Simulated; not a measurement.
# Collinear magnetic orders of Gd2O3, part 2 of 2

Wanted: the moments of Gd2O3 and the energy of each order that was tried.

Plane-wave spin-polarised DFT; first run at PBEsol with U = 6 eV on Gd f; each input names its own settings.

So far. Step 3 (Order 2, typed as antiferro +−): The run ends antiferromagnetic, with moments up to 6.83 μB, 0.606 meV an atom below the first run in free energy. Step 4 (Run 3 (antiferro q=(0,0,1/2) +−+−)): The run ends antiferromagnetic, with moments up to 6.83 μB, 0.176 meV an atom below the first run in free energy.

In doubt: couplings from runs with rigid moments are approximate, which bears on exchange couplings and what follows from them.

## Step 5: Start 4: antiferro q=(0,1/2,1/2) +−−+

Level of this step: PBEsol with U = 6 eV on Gd f; plane-wave spin-polarised DFT, collinear, default PAW files, self-consistent single point.

The density is converged from the given moments; the state reached depends on that start.

The cell is doubled to 10 atoms to hold this order.

This run holds the same structure in another cell (b 3.729 → 7.457 Å, c 11.788 → 6.974 Å, α 90.0 → 57.7°, β 90.0 → 105.5°).

The input, input.yaml:

```yaml
crystal:
  lattice:
    - [3.7285259174, 0.0, 0.0]
    - [-3.7285259174, 6.4579963264, 0.0]
    - [-1.8642629587, 3.2289981632, 5.89412876]
  atoms:
    - { symbol: Gd, position: [0.66666667, 0.79060504, 0.75212325], spin: 7.0 }
    - { symbol: Gd, position: [0.66666667, 0.29060504, 0.75212325], spin: -7.0 }
    - { symbol: Gd, position: [0.33333333, 0.20939496, 0.24787675], spin: -7.0 }
    - { symbol: Gd, position: [0.33333333, 0.70939496, 0.24787675], spin: 7.0 }
    - { symbol: O, position: [0.0, 0.0, 0.0] }
    - { symbol: O, position: [0.0, 0.5, 0.0] }
    - { symbol: O, position: [0.66666667, 0.98951123, 0.35431087] }
    - { symbol: O, position: [0.66666667, 0.48951123, 0.35431087] }
    - { symbol: O, position: [0.33333333, 0.01048877, 0.64568913] }
    - { symbol: O, position: [0.33333333, 0.51048877, 0.64568913] }
magnetization:
  spin_polarized: true
kpoints:
  mp_grid: { grid: [10, 5, 10] }
hamiltonian:
  xc: pbesol
  hubbard:
    sites: [{ species: Gd, l: f, u_eff: 6.0 }]
    projectors: ortho-atomic
scf:
  occupations: { method: fermi_dirac, width: 0.05 }
  lower_state_search: "off"
checkpoint:
  write: ground.run
  compress: false
  write_wavefunctions: false
  write_every: 100000
```

The run is started by

```sh
> dft run input.yaml --threads 4 --pin off --max-ram 8192MiB --backend cpu --events-out ev --progress --plain --runs-dir out
```

Numbers of over 12 decimals in the logs are rounded to 6 here.

Log:

```text
[...]
Crystal: 10 atoms, lattice volume = 141.924 Å³
Basis set: ecut = 420 eV, 2767 PW (Γ)
Bands: 82, of which v1, the nominal top of the filled ones, is band 54 counted from 1 (53 counted from 0)
Symmetry: 4 space group operations
[...]
k-points: 141 of 500
[...]
Starting moments: Σ|m| = 28 μB on 4 of 10 sites
[...]
Free energy (F): -40295.437178 eV
[...]
Internal energy: -40295.437178 eV  (E = F + TS)
E sigma→0 (E₀):  -40295.437178 eV
Fermi energy:    13.719838 eV
[...]
Occupation matrices written to <dir>
[key lines of the parts left out:]
SCF converged after 21 iterations
Magnetization: 0.0000 μB (54.0000 up, 54.0000 down)
```

Run time: 58 s. Hardware: 4 threads of Arm Neoverse V2, shared host; peak memory 2.5 GiB.

The run ends antiferromagnetic, with moments up to 6.83 μB, 0.867 meV an atom below the first run in free energy.

## Step 6: Order 5, typed as antiferro q=(0,1/2,0) +−−+

The density is converged from the given moments; the state reached depends on that start.

This order needs a doubled cell of 10 atoms.

This run holds the same structure in another cell (c 6.974 → 5.894 Å, α 57.7 → 90.0°, β 105.5 → 90.0°).

input.yaml, the sections that differ from step 5:

```yaml
crystal:
  lattice:
    - [3.7285259174, 0.0, 0.0]
    - [-3.7285259174, 6.4579963264, 0.0]
    - [0.0, 0.0, 5.89412876]
  atoms:
    - { symbol: Gd, position: [0.66666667, 0.166666665, 0.75212325], spin: 7.0 }
    - { symbol: Gd, position: [0.66666667, 0.666666665, 0.75212325], spin: -7.0 }
    - { symbol: Gd, position: [0.33333333, 0.333333335, 0.24787675], spin: -7.0 }
    - { symbol: Gd, position: [0.33333333, 0.833333335, 0.24787675], spin: 7.0 }
    - { symbol: O, position: [0.0, 0.0, 0.0] }
    - { symbol: O, position: [0.0, 0.5, 0.0] }
    - { symbol: O, position: [0.66666667, 0.166666665, 0.35431087] }
    - { symbol: O, position: [0.66666667, 0.666666665, 0.35431087] }
    - { symbol: O, position: [0.33333333, 0.333333335, 0.64568913] }
    - { symbol: O, position: [0.33333333, 0.833333335, 0.64568913] }
kpoints:
  mp_grid: { grid: [8, 4, 6] }
# magnetization, hamiltonian, scf, checkpoint: as in step 5
```

Log:

```text
[...]
Crystal: 10 atoms, lattice volume = 141.924 Å³
Basis set: ecut = 420 eV, 2787 PW (Γ)
Bands: 82, of which v1, the nominal top of the filled ones, is band 54 counted from 1 (53 counted from 0)
Symmetry: 4 space group operations
[...]
k-points: 66 of 192
[...]
Starting moments: Σ|m| = 28 μB on 4 of 10 sites
[...]
Per-site moments (μB) at R_I (Å): [(6.829848, 0.924913), (-6.829848, 0.924913), (-6.829848, 0.924913), (6.829848, 0.924913), (-0.010780, 1.073177), (0.010780, 1.073177), (0.00172698, 0.924913), (-0.00172698, 0.924913), (-0.00172698, 0.924913), (0.00172698, 0.924913)]
Free energy (F): -40295.434941 eV
[...]
Internal energy: -40295.434941 eV  (E = F + TS)
E sigma→0 (E₀):  -40295.434941 eV
Fermi energy:    13.721326 eV
[...]
Occupation matrices written to <dir>
[key lines of the parts left out:]
SCF converged after 20 iterations
Magnetization: 0.0000 μB (54.0000 up, 54.0000 down)
```

Wall time 29 s (4 threads); peak memory 1.5 GiB.

The run ends antiferromagnetic, with moments up to 6.83 μB, 0.643 meV an atom below the first run in free energy.

## Step 7: The states side by side

Lowest of the starts tried; no proof of the ground state. Ranking, by row:

```csv
typed order,final state,order kept,energy over the lowest (meV an atom),energy (meV a magnetic atom),largest moment (μB),net moment (μB a cell),atoms
"antiferro q=(0,1/2,1/2) +--+",antiferromagnetic,yes,0,0,6.831,0,10
"antiferro q=(0,1/2,0) +--+",antiferromagnetic,yes,0.224,0.559,6.83,0,10
antiferro +-,antiferromagnetic,yes,0.26,0.65,6.83,0,5
"antiferro q=(0,0,1/2) +-+-",antiferromagnetic,yes,0.691,1.727,6.829,0,10
ferro ++,ferromagnetic,yes,0.867,2.166,6.83,14,5
```

## Step 8: Do the couplings give these energies?

Couplings from a run on the lowest state (rigid moments), for some of the shells:

| pair | distance (Å) | mean J (meV) | range within the shell (meV) |
| --- | --- | --- | --- |
| Gd–Gd | 3.63 | -0.00981 | 0.031 |
| Gd–Gd | 3.67 | -0.170 | 0 |
| Gd–Gd | 3.73 | -0.146 | 0 |
| Gd–Gd | 5.20 | -0.115 | 0 |
| Gd–Gd | 5.23 | -3.5e-4 | 0 |
| Gd–Gd | 5.89 | 0.00972 | 0 |
| Gd–Gd | 6.40 | 8.0e-4 | 0 |
| Gd–Gd | 6.42 | -1.7e-5 | 0 |

With E = −Σ J e·e over ordered pairs, summed pair by pair out to 9.12 Å, the orders cost (meV a magnetic atom):

```
                 typed order  self-consistent  from the couplings
antiferro q=(0,1/2,1/2) +--+              0.0                 0.0
  antiferro q=(0,1/2,0) +--+              0.6                 0.7
                antiferro +-              0.7                 0.8
  antiferro q=(0,0,1/2) +-+-              1.7                 1.9
                    ferro ++              2.2                 2.5
```

## Step 9: Results

| Quantity | Value |
| --- | --- |
| lowest state found | antiferromagnetic (typed antiferro q=(0,1/2,1/2) +−−+) |
| largest site moment in that state | 6.83 μB |
| net moment a cell in that state | 0 μB |
| next state | antiferromagnetic, 0.559 meV a magnetic atom higher |

In words: Of the runs that finished, the antiferromagnetic state from the start «antiferro q=(0,1/2,1/2) +−−+» lies lowest, with moments up to 6.83 μB, 0.56 meV a magnetic atom below the next, another antiferromagnetic state. The two lowest states lie so close that the mesh, the functional or spin–orbit coupling could swap them. The moments on Gd change by no more than 1 % between the orders, so they keep their size. The couplings rank the orders as the self-consistent runs do; the largest miss is 0.379 meV, on an order at 2.17 meV.

What this leaves open: The k meshes of the cells are not all equivalent, which blurs small differences. Only the starts of this study were tried; further patterns, canted and longer-period orders are not in the ranking. The cell is a computed entry of a database, at its computed volume; whether it is the phase that this substance takes at low temperature was not checked, so the results belong to this structure alone. The program's own search for lower states was off in the run that this rests on. The 4f shell is half filled, so it carries no orbital moment to first order.

[Logs and program files are shortened in this print: banners, set-up blocks, solver, clock and traceback lines can be left out without a mark of their own.]

[Logs are printed without paths, hosts, clocks, repeated set-up lines and the standing remarks that a program may print on its own settings, such as how far it seeks lower states.]

[Hosts, paths, dates, database ids (printed as entryN), source tags and the programs' standing remarks are cut or masked in the printed files.]

[Where a cell is said to come from a database of computed structures, the database is the Materials Project.]
